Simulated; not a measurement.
## LaBiS2O (P4/nmm): a band-gap study from r2SCAN to G0W0 at the band limit

The study climbs from cheap functionals to G0W0 on LaBiS2O (P4/nmm) and then asks what each convergence step is worth.

Calculated with an electronic-structure code; density functionals, hybrids, G0W0, plane waves, PAW.

**1. The starting structure**

It takes space group P4/nmm (No. 129, tetragonal). Conventional cell: a = 4.065 Å, b = 4.065 Å, c = 13.861 Å, α = 90.00°, β = 90.00°, γ = 90.00°. La has 4 O at 2.37 Å and 4 S at 3.21 Å nearest. Bi has 5 S at 2.46 to 2.89 Å nearest. S has 4 Bi at 2.89 Å nearest. Nearest to S lie 1 Bi at 2.46 Å and 4 La at 3.21 Å. Nearest to O lie 4 La at 2.37 Å. Farther neighbours and most contacts between anions are not listed.

Coordinates:

```cif
data_structure
_symmetry_space_group_name_H-M 'P4/nmm:1'
_symmetry_Int_Tables_number 129
_cell_length_a 4.0646
_cell_length_b 4.0646
_cell_length_c 13.8614
_cell_angle_alpha 90.000
_cell_angle_beta 90.000
_cell_angle_gamma 90.000
_cell_volume 229.00
loop_
_atom_site_label
_atom_site_type_symbol
_atom_site_symmetry_multiplicity
_atom_site_Wyckoff_symbol
_atom_site_fract_x
_atom_site_fract_y
_atom_site_fract_z
_atom_site_occupancy
La1 La 2 c 0.50000 0.00000 0.58774 1
Bi1 Bi 2 c 0.00000 0.50000 0.86777 1
S1 S 2 c 0.50000 0.00000 0.89002 1
S2 S 2 c 0.00000 0.50000 0.69020 1
O1 O 2 b 0.00000 0.00000 0.50000 1
```

The start is a cell given as: measured lattice (from a paper), with positions from the Materials Project. Spin-orbit coupling is left out unless a step names it.

**2. Relaxing the structure**

A relaxation at this level of theory: leftover forces would pass straight into the levels.

This step: DFT, r2SCAN, plane waves, PAW; PAW set soft_1.

input.yaml

```yaml
crystal:
  lattice:
    - [4.0646, 0.0, 0.0]
    - [0.0, 4.0646, 0.0]
    - [0.0, 0.0, 13.8614]
  atoms:
    - { symbol: La, position: [0.5, 0.0, 0.587742] }
    - { symbol: La, position: [0.0, 0.5, 0.412258] }
    - { symbol: Bi, position: [0.0, 0.5, 0.867775] }
    - { symbol: Bi, position: [0.5, 0.0, 0.132225] }
    - { symbol: S, position: [0.5, 0.0, 0.89002] }
    - { symbol: S, position: [0.0, 0.5, 0.10998] }
    - { symbol: S, position: [0.0, 0.5, 0.690201] }
    - { symbol: S, position: [0.5, 0.0, 0.309799] }
    - { symbol: O, position: [0.0, 0.0, 0.5] }
    - { symbol: O, position: [0.5, 0.5, 0.5] }
kpoints:
  mp_grid: { grid: [6, 6, 2] }
hamiltonian:
  xc: r2scan
  pseudopotentials: { kind: paw, paw: { folder: soft_1 } }
scf:
  occupations: { method: fermi_dirac, width: 0.02 }
relax:
  f_tol: 0.02
  max_steps: 60
```

Run with:

```
$ dft run input.yaml --threads 24 --pin off --max-ram 82944MiB --backend cuda --events-out ev --progress --plain --runs-dir out --devices 1 --max-vram 78GiB
```

Numbers of over 12 decimals in the logs are rounded to 6 here.

Output:

```text
The last accepted step is kept in <dir> (removed where the run ends without a failure and the disk answers)
GPUs: using 1 of 1 available (devices: 1).
Engine: dft, aarch64-unknown-linux-gnu
Pseudopotentials: kind: paw
Pseudopotential: La, paw, valence charge 11, recommended cutoff 500 eV (meta_gga), soft_1/La.paw
Pseudopotential: Bi, paw, valence charge 15, recommended cutoff 500 eV (meta_gga), soft_1/Bi.paw
Pseudopotential: S, paw, valence charge 6, recommended cutoff 500 eV (meta_gga), soft_1/S.paw
Pseudopotential: O, paw, valence charge 6, recommended cutoff 500 eV (meta_gga), soft_1/O.paw
Functional definition: r2SCAN
  parameter k0 = 0.174
  parameter k1 = 0.065
  parameter a1 = 4.9479
  exchange = r2scan_x(k0 = k0, k1 = k1, a1 = a1)
  correlation = r2scan_c
[...]
Crystal: 10 atoms, lattice volume = 229.004 Å³
Basis set: ecut = 500 eV, 5867 PW (Γ), exchange–correlation on 120×120×432 points (64 copies of the dense FFT grid, shifted against one another)
Bands: 54, of which v1, the nominal top of the filled ones, is band 44 counted from 1 (43 counted from 0)
Symmetry: 16 space group operations
Space group: P4/nmm (ITA 129), of the structure as read, at distance tolerance 6.1e-5 Å
k-points: 20 of 72
Non-local potential: La, projectors of the file, l = 0: 3, l = 1: 2, l = 2: 2, l = 3: 3
Non-local potential: Bi, projectors of the file, l = 0: 2, l = 1: 2, l = 2: 2, l = 3: 1
Non-local potential: S, projectors of the file, l = 0: 2, l = 1: 2, l = 2: 1
Non-local potential: O, projectors of the file, l = 0: 2, l = 1: 2, l = 2: 1
PAW form: soft (Blöchl's): semilocal exchange-correlation on the pseudo side does not see the compensation charge
PAW frozen core: La, regenerated for the run's functional (the file was generated under x = pbe(κ = 0.804, μ = 0.219515), c = pbe(β = 0.066725))
PAW frozen core: Bi, regenerated for the run's functional (the file was generated under x = pbe(κ = 0.804, μ = 0.219515), c = pbe(β = 0.066725))
PAW frozen core: S, regenerated for the run's functional (the file was generated under x = pbe(κ = 0.804, μ = 0.219515), c = pbe(β = 0.066725))
PAW frozen core: O, regenerated for the run's functional (the file was generated under x = pbe(κ = 0.804, μ = 0.219515), c = pbe(β = 0.066725))
PAW one-centre angular grid: La, 974 points (default); XC on 160 Gauss nodes
PAW one-centre angular grid: Bi, 590 points (default); XC on 160 Gauss nodes
PAW one-centre angular grid: S, 302 points (default); XC on 160 Gauss nodes
[...]
Initial density: superposition of atomic densities (chi_scale 0.1, normalization cell, long waves kept (reshape's long-wave potential 0.42 eV rms))
Initial wavefunctions: pseudopotential atomic-orbital guess
[...]
SCF 1 converged in 8 iterations: F = -42131.083962 eV  dr2 = 8.50e-7
[...]
relax step   1: F+E_penalty+E_count = -42131.08396234 eV  Δ(F+E_penalty+E_count) = +0.000e0 eV  max|allowed force component| = 3.704e-1 eV/Å  Δτ_max = 0.0000 Å  (8 SCF iters, dr2 threshold 1.00e-5 eV, accepted)
[...]
relax step   2: F+E_penalty+E_count = -42131.06208833 eV  Δ(F+E_penalty+E_count) = +2.187e-2 eV  max|allowed force component| = 7.699e-1 eV/Å  Δτ_max = 0.0656 Å  (6 SCF iters, dr2 threshold 8.58e-6 eV, rejected (line search))
[...]
relax step   4: F+E_penalty+E_count = -42131.10170019 eV  Δ(F+E_penalty+E_count) = -8.654e-5 eV  max|allowed force component| = 1.430e-2 eV/Å  Δτ_max = 0.0029 Å  (5 SCF iters, accepted)
SCF converged after 5 iterations
the last check of whether an eigenvalue changes by more than its tolerance under the output density was not made (final_scf_spared)
Free energy (F): -42131.101700 eV
Harris-Foulkes:  -42131.101700 eV  (|F-HF|=2.43e-8)
Internal energy: -42131.101700 eV  (E = F + TS)
E sigma→0 (E₀):  -42131.101700 eV
Fermi energy:    8.325859 eV
--- Per-component energies (eV) ---
  E_band       = -360.009703
  E_kinetic    = 1636.685151
  E_local      = -5104.430744  (includes V_loc(G=0)·N_el)
  E_nonlocal   = 1229.913509
  E_hartree    = 1926.956710
  E_xc         = -1034.887676
  E_vxc        = -1165.111728  (∫ρ·V_xc dr)
  E_paw        = -35047.281130  (= ΣΔE_a)
  E_vpaw       = -875.545125  (= ΣTr[D̂ρ^β])
  E_aug_tail   = 0.000767  (compensation charges beyond the density's cutoff)
  E_vtau       = 64.572922  (kinetic-family band-sum trace: ∫τ·v_τ [+ j·A + Jᵃ·Aᵃ] dr)
  E_ewald      = -5739.442507
  E_core_change = 1.384220  (= ΣΔE_core)
  E_smearing   = -0.000000  (= −TS)
  E_closure    = -0.000000  (closes the sum)
  Σ components = -42131.101700   (vs F -42131.101700, Δ=0.00e0)
--- Forces (eV/Å), atoms counted from 1 ---
  atom   1  La    -0.00000000     0.00000000     0.01430310
  atom   2  La    -0.00000000     0.00000000    -0.01430310
  atom   3  Bi     0.00000000    -0.00000000    -0.00152831
  atom   4  Bi    -0.00000000    -0.00000000     0.00152831
  atom   5  S     -0.00000000     0.00000000    -0.00347157
  atom   6  S     -0.00000000     0.00000000     0.00347157
  atom   7  S      0.00000000     0.00000000    -0.00045493
  atom   8  S      0.00000000     0.00000000     0.00045493
  atom   9  O     -0.00000000     0.00000000    -0.00000000
  atom  10  O     -0.00000000     0.00000000     0.00000000
  max |Σ_I F_I| component: 8.54e-17 eV/Å
--- Relaxed structure (4 steps of the walk, 3 accepted, 0 SCFs on fresh bases) ---
  F+E_penalty+E_count = -42131.10170019 eV   max|allowed force component| = 1.430e-2 eV/Å
  atoms:
    - { symbol: La, position: [0.5, 0, 0.589245] }
    - { symbol: La, position: [0, 0.5, 0.410755] }
    - { symbol: Bi, position: [0, 0.5, 0.870058] }
    - { symbol: Bi, position: [0.5, 0, 0.129942] }
    - { symbol: S, position: [0.5, 0, 0.888434] }
    - { symbol: S, position: [0, 0.5, 0.111566] }
    - { symbol: S, position: [0, 0.5, 0.690973] }
    - { symbol: S, position: [0.5, 0, 0.309027] }
    - { symbol: O, position: [0, 0, 0.5] }
    - { symbol: O, position: [0.5, 0.5, 0.5] }
```

Wall time 3.4 s (1 × NVIDIA GB200 (shared by 2 runs) with 24 threads of Arm Neoverse V2, shared host); peak memory 1.1 GiB; 7.6 s of CPU time.

The steps of the relaxation:

| step | energy less that of the first step (eV) | largest force component (eV/Å) |
| --- | --- | --- |
| 1 | 0.0000 | 0.3704 |
| 2 | 0.0219 | 0.7699 |
| 3 | -0.0177 | 0.0338 |
| 4 | -0.0177 | 0.0143 |

Relaxation step 2 was tried and not accepted.

Forces are held to the 16 operations that the run works with; a distortion that breaks them can't arise in this run.

The atoms that moved most (Å):

| atom | dx | dy | dz | length |
| --- | --- | --- | --- | --- |
| Bi3 | 0.000 | 0.000 | 0.032 | 0.032 |
| Bi4 | 0.000 | 0.000 | -0.032 | 0.032 |
| S6 | 0.000 | 0.000 | 0.022 | 0.022 |
| S5 | 0.000 | 0.000 | -0.022 | 0.022 |
| La1 | 0.000 | 0.000 | 0.021 | 0.021 |
| La2 | 0.000 | 0.000 | -0.021 | 0.021 |
| S7 | 0.000 | 0.000 | 0.011 | 0.011 |
| S8 | 0.000 | 0.000 | -0.011 | 0.011 |

**3. r2SCAN bands**

The cheap functional maps the bands first; the places of the edges decide which points the dearer methods must see.

input.yaml

```yaml
crystal:
  lattice:
    - [4.0646, 0.0, 0.0]
    - [0.0, 4.0646, 0.0]
    - [0.0, 0.0, 13.8614]
  atoms:
    - { symbol: La, position: [0.5, 0.0, 0.589244592] }
    - { symbol: La, position: [0.0, 0.5, 0.410755408] }
    - { symbol: Bi, position: [0.0, 0.5, 0.8700583546] }
    - { symbol: Bi, position: [0.5, 0.0, 0.1299416454] }
    - { symbol: S, position: [0.5, 0.0, 0.8884344053] }
    - { symbol: S, position: [0.0, 0.5, 0.1115655947] }
    - { symbol: S, position: [0.0, 0.5, 0.6909732264] }
    - { symbol: S, position: [0.5, 0.0, 0.3090267736] }
    - { symbol: O, position: [0.0, 0.0, 0.5] }
    - { symbol: O, position: [0.5, 0.5, 0.5] }
kpoints:
  mp_grid: { grid: [6, 6, 2] }
  band_path:
    path:
      - [[0.0, 0.0, 0.0], [0.0, 0.5, 0.0], [0.5, 0.5, 0.0], [0.0, 0.0, 0.0], [0.0, 0.0, 0.5], [0.0, 0.5, 0.5], [0.5, 0.5, 0.5], [0.0, 0.0, 0.5]]
      - [[0.0, 0.5, 0.0], [0.0, 0.5, 0.5]]
      - [[0.5, 0.5, 0.0], [0.5, 0.5, 0.5]]
    npoints: 10
hamiltonian:
  xc: r2scan
  pseudopotentials: { kind: paw, paw: { folder: soft_1 } }
scf:
  occupations: { method: fermi_dirac, width: 0.02 }
  n_extra_bands: 7
output:
  eigenvalues: true
  forces: true
  stress: true
```

Output:

```text
[...]
GPUs: using 1 of 1 available (devices: 1).
[...]
device memory: the entry about to start is reckoned to put 4.2 GiB on a device that reports 171.0 GiB free (of which the cap on the GPU budget leaves the run 78.0 GiB)
GPU FFT provider: cuFFT
GPU libraries: cuBLAS 13.8.1, cuFFT 12.4.0, cuSOLVER 12.3.2
GPU matrix products: emulated (plane waves: as basis.precision tells), large ones in fixed point in workspaces of 1.00 GiB
Crystal: 10 atoms, lattice volume = 229.004 Å³
Basis set: ecut = 500 eV, 5867 PW (Γ), exchange–correlation on 120×120×432 points (64 copies of the dense FFT grid, shifted against one another)
Bands: 51, of which v1, the nominal top of the filled ones, is band 44 counted from 1 (43 counted from 0)
Symmetry: 16 space group operations
[...]
k-points: 20 of 72
[...]
GPU buffer pool allocated for 97200 grid points (all kernels)
GPU transforms: local potential and band sums: pruned to the plane-wave sphere, on 30×30×108
[...]
SCF iter   1: F=—  HF=-42131.902527 eV  |F-HF|=—  |Δ(HF+E_count)|=         —  Δρ=3.45e-2  dr2=8.17e0  dr2_τ=1.60e-1  ethr=3.10e-3  ⟨swp⟩=6.8  Hψ=4521  notcnv=0
[...]
SCF iter   9: F=-42131.101700 eV  HF=-42131.101700 eV  |F-HF|=3.61e-9  |Δ(HF+E_count)|=   6.50e-7  Δρ=4.87e-6  dr2=7.46e-8  dr2_τ=3.66e-9  ethr=1.14e-10  ⟨swp⟩=23.8  Hψ=7823  notcnv=0
the search or the solves at the SCF's close seem to have found levels that the self-consistency loop had missed (the run counts 1). By its estimate they hold under 1e-12 electrons; where the run keeps them, the occupations were computed again with them
SCF 1 converged in 9 iterations: F = -42131.101700 eV  dr2 = 7.46e-8
[...]
NSCF: frozen V_eff on 93 k-points, pencils in batches of 32, up to order 228
SCF converged after 9 iterations
Free energy (F): -42131.101700 eV
[...]
Internal energy: -42131.101700 eV  (E = F + TS)
E sigma→0 (E₀):  -42131.101700 eV
Fermi energy:    8.325897 eV
[...]
--- Forces (eV/Å), atoms counted from 1 ---
  atom   1  La     0.00000000     0.00000000     0.01457946
  atom   2  La     0.00000000     0.00000000    -0.01457946
  atom   3  Bi    -0.00000000     0.00000000    -0.00149253
  atom   4  Bi    -0.00000000     0.00000000     0.00149253
  atom   5  S     -0.00000000     0.00000000    -0.00351174
  atom   6  S     -0.00000000     0.00000000     0.00351174
  atom   7  S      0.00000000     0.00000000    -0.00040907
  atom   8  S      0.00000000     0.00000000     0.00040907
  atom   9  O      0.00000000    -0.00000000    -0.00000000
  atom  10  O      0.00000000     0.00000000     0.00000000
  max |Σ_I F_I| component: 5.42e-20 eV/Å
--- Stress (GPa, compression-positive) ---
       -0.326340       0.000000       0.000000
        0.000000      -0.326340       0.000000
        0.000000       0.000000       1.143328
  P = ⅓ Tr σ = 0.1635 GPa (1.635 kbar)
--- Band table (eV; the first three rows and the last of 20) ---
  k-point 0: bands = [... 40 lower, 7.2340, 7.2340, 7.6688, 7.6688, 11.6909, 11.9442, 12.0332, 12.2262, ... 3 higher]
  k-point 1: bands = [... 40 lower, 7.2539, 7.4730, 7.6574, 7.6574, 11.7114, 11.7698, 11.9559, 12.1684, ... 3 higher]
  k-point 2: bands = [... 40 lower, 7.1276, 7.1631, 7.5544, 7.5680, 11.3467, 11.7327, 11.7715, 11.9228, ... 3 higher]
  k-point 19: bands = [... 40 lower, 6.6465, 6.6465, 6.8111, 6.8111, 11.9820, 11.9820, 12.7061, 12.7061, ... 3 higher]
```

The job ended after 4 s (1 × NVIDIA GB200 (shared by 2 runs) with 24 threads; peak memory 1.1 GiB).

Reading the cycles: dr2 is the Hartree energy of the density residual (eV), the measure of convergence; HF is the Harris–Foulkes estimate of the energy, which meets the free energy F at convergence.

Numbers from this step:

```yaml
pressure: 0.1635 GPa
filled_bands: 44
gap: 1.109 eV
valence_top_at: k = (0.000, 0.450, 0.000)
conduction_bottom_at: X
least_direct_gap: 1.127 eV
```

The gap is indirect, with the least direct gap 0.018 eV higher.

The electronic bands at the labelled points (eV, zero at the top of the highest nominally filled band):

| point | band 41 | band 42 | band 43 | band 44 | band 45 | band 46 | band 47 | band 48 |
| --- | --- | --- | --- | --- | --- | --- | --- | --- |
| Γ | -0.55 | -0.55 | -0.12 | -0.12 | 3.90 | 4.16 | 4.24 | 4.44 |
| halfway | -0.75 | -0.64 | -0.35 | -0.28 | 2.76 | 3.10 | 3.19 | 3.41 |
| X | -0.78 | -0.78 | -0.03 | -0.03 | 1.11 | 1.11 | 1.64 | 1.64 |
| halfway | -1.12 | -1.12 | -0.76 | -0.76 | 3.53 | 3.53 | 3.95 | 3.95 |
| M | -1.14 | -1.14 | -0.86 | -0.86 | 4.26 | 4.26 | 4.87 | 4.87 |
| halfway | -1.01 | -0.57 | -0.46 | -0.34 | 1.86 | 2.02 | 3.96 | 4.12 |
| Γ | -0.55 | -0.55 | -0.12 | -0.12 | 3.90 | 4.16 | 4.24 | 4.44 |
| halfway | -0.55 | -0.51 | -0.13 | -0.13 | 3.91 | 4.05 | 4.23 | 4.41 |
| Z | -0.54 | -0.32 | -0.13 | -0.13 | 3.92 | 3.98 | 4.17 | 4.38 |
| halfway | -0.74 | -0.62 | -0.50 | -0.35 | 2.84 | 3.07 | 3.18 | 3.44 |
| R | -0.79 | -0.79 | -0.05 | -0.05 | 1.11 | 1.11 | 1.64 | 1.64 |
| halfway | -1.05 | -1.05 | -0.72 | -0.72 | 3.45 | 3.45 | 3.96 | 3.96 |
| A | -1.14 | -1.14 | -0.98 | -0.98 | 4.19 | 4.19 | 4.92 | 4.92 |
| halfway | -0.82 | -0.59 | -0.57 | -0.47 | 1.83 | 2.06 | 3.93 | 4.03 |
| Z | -0.54 | -0.32 | -0.13 | -0.13 | 3.92 | 3.98 | 4.17 | 4.38 |
| jump to X | -0.78 | -0.78 | -0.03 | -0.03 | 1.11 | 1.11 | 1.64 | 1.64 |
| halfway | -0.78 | -0.78 | -0.04 | -0.04 | 1.11 | 1.11 | 1.64 | 1.64 |
| R | -0.79 | -0.79 | -0.05 | -0.05 | 1.11 | 1.11 | 1.64 | 1.64 |
| jump to M | -1.14 | -1.14 | -0.86 | -0.86 | 4.26 | 4.26 | 4.87 | 4.87 |
| halfway | -1.14 | -1.14 | -0.92 | -0.92 | 4.23 | 4.23 | 4.89 | 4.89 |
| A | -1.14 | -1.14 | -0.98 | -0.98 | 4.19 | 4.19 | 4.92 | 4.92 |

**4. r2SCAN+SOC**

Spin-orbit coupling can split or shift the edges; a non-collinear run measures by how much.

This step: DFT, r2SCAN with spin-orbit coupling, plane waves, PAW; PAW set soft_1.

input.yaml, the sections that differ from step 3:

```yaml
kpoints:
  mp_grid: { grid: [6, 6, 2] }
  band_path:
    path:
      - [0.0, 0.0, 0.0]
      - [0.0, 0.5, 0.0]
      - [0.5, 0.5, 0.0]
      - [0.0, 0.0, 0.5]
      - [0.0, 0.5, 0.5]
      - [0.5, 0.5, 0.5]
      - [0.0, 0.45, 0.0]
    npoints: 1
hamiltonian:
  xc: r2scan
  pseudopotentials: { kind: paw_fr, paw: { folder: soft_1 } }
scf:
  occupations: { method: fermi_dirac, width: 0.02 }
  n_extra_bands: 14
magnetization:
  noncollinear: true
  spin_orbit: true
# crystal, output: as in step 3
```

Output:

```text
[...]
GPUs: using 1 of 1 available (devices: 1).
[...]
non-collinear run that drives no moment, with spin-orbit: no starting moment large enough to seed its density (crystal.atoms[].spin), no starting occupations that ask for one, no magnetisation constraint and no magnetic field, so the semilocal B_xc is pinned to zero
[...]
Crystal: 10 atoms, lattice volume = 229.004 Å³
[...]
atom   7  S      0.00000000     0.00000000    -0.06994919
  atom   8  S      0.00000000     0.00000000     0.06994919
  atom   9  O      0.00000000     0.00000000     0.00000000
  atom  10  O      0.00000000     0.00000000     0.00000000
  max |Σ_I F_I| component: 1.39e-17 eV/Å
--- Stress (GPa, compression-positive) ---
       -0.160557       0.000000       0.000000
        0.000000      -0.160557       0.000000
        0.000000       0.000000       1.251065
  P = ⅓ Tr σ = 0.3100 GPa (3.100 kbar)
--- Band table (eV; the first three rows and the last of 20) ---
[...]
[key lines of the parts left out:]
SCF converged after 9 iterations
```

The job ended after 3.2 s (1 × NVIDIA GB200 (shared by 2 runs) with 24 threads; peak memory 1.5 GiB).

This step gave:

- pressure: 0.3100 GPa
- gap: 0.5657 eV
- valence top at: k = (0.000, 0.450, 0.000)
- conduction bottom at: k = (0.000, 0.450, 0.000)
- least direct gap: 0.5657 eV

The gap stands −0.54 eV against r2SCAN.

**5. HSE06**

The screened hybrid is the usual rung above semilocal functionals: a quarter of exact exchange, cut off beyond a few ångström.

This step: DFT, HSE06, plane waves, PAW; PAW set soft_1.

Changes to input.yaml since step 4:

```diff
@@ -17,3 +17,3 @@
 kpoints:
-  mp_grid: { grid: [6, 6, 2] }
+  mp_grid: { grid: [4, 4, 2] }
   band_path:
@@ -29,13 +29,8 @@
 hamiltonian:
-  xc: r2scan
-  pseudopotentials: { kind: paw_fr, paw: { folder: soft_1 } }
+  xc: hse06
+  pseudopotentials: { kind: paw, paw: { folder: soft_1 } }
 scf:
-  occupations: { method: fermi_dirac, width: 0.02 }
-  n_extra_bands: 14
-magnetization:
-  noncollinear: true
-  spin_orbit: true
+  occupations: { method: fixed }
+  n_extra_bands: 7
 output:
   eigenvalues: true
-  forces: true
-  stress: true
```

Output:

```text
[...]
GPUs: using 1 of 1 available (devices: 1).
[...]
davidson cushion auto → on  (no smearing: the cushion is to keep the highest requested band from converging to the state above it; pin scf.eigensolver.cushion to override)
[...]
Crystal: 10 atoms, lattice volume = 229.004 Å³
Basis set: ecut = 420 eV, 4479 PW (Γ)
Bands: 51, of which v1, the nominal top of the filled ones, is band 44 counted from 1 (43 counted from 0)
[...]
Fermi energy:    7.543136 eV
[...]
--- Band table (eV; the first three rows and the last of 12) ---
  k-point 0: bands = [... 40 lower, 6.7873, 6.7873, 7.2026, 7.2026, 12.0659, 12.1502, 12.2841, 12.8781, ... 3 higher]
  k-point 1: bands = [... 40 lower, 6.8141, 7.1122, 7.1858, 7.1858, 11.9271, 12.1310, 12.1846, 12.5208, ... 3 higher]
  k-point 2: bands = [... 40 lower, 6.5956, 6.6968, 6.9882, 7.1453, 10.6631, 11.0716, 11.1134, 11.4044, ... 3 higher]
  k-point 11: bands = [... 40 lower, 5.9725, 5.9725, 6.3919, 6.3919, 12.2156, 12.2156, 13.0439, 13.0439, ... 3 higher]
[key lines of the parts left out:]
Free energy (F): -42072.791495 eV
```

Elapsed: 12 s, on 1 × NVIDIA GB200 (shared by 2 runs) with 24 threads; peak memory 1.8 GiB; 73 s of CPU time.

This step gave:

| Quantity | Value |
| --- | --- |
| gap | 1.337 eV |
| valence top at | k = (0.000, 0.450, 0.000) |
| conduction bottom at | X |
| least direct gap | 1.359 eV |

The gap stands +0.23 eV against r2SCAN.

[end of part 1 of 3]

[Paths, hosts, dates, memory and timing lines, banners, echoed tables and standing remarks are left out of the program output.]

[Logs are printed without paths, hosts, clocks, repeated set-up lines and the standing remarks that a program may print on its own settings, such as how far it seeks lower states.]

[Runs of the session that timed out or met a known fault of the program may be left out.]

[Cells called generated may have been cut or substituted from an entry of the Crystallography Open Database or the Materials Project.]

[Hosts, paths, dates, database ids (printed as entryN), source tags and the programs' standing remarks are cut or masked in the printed files.]
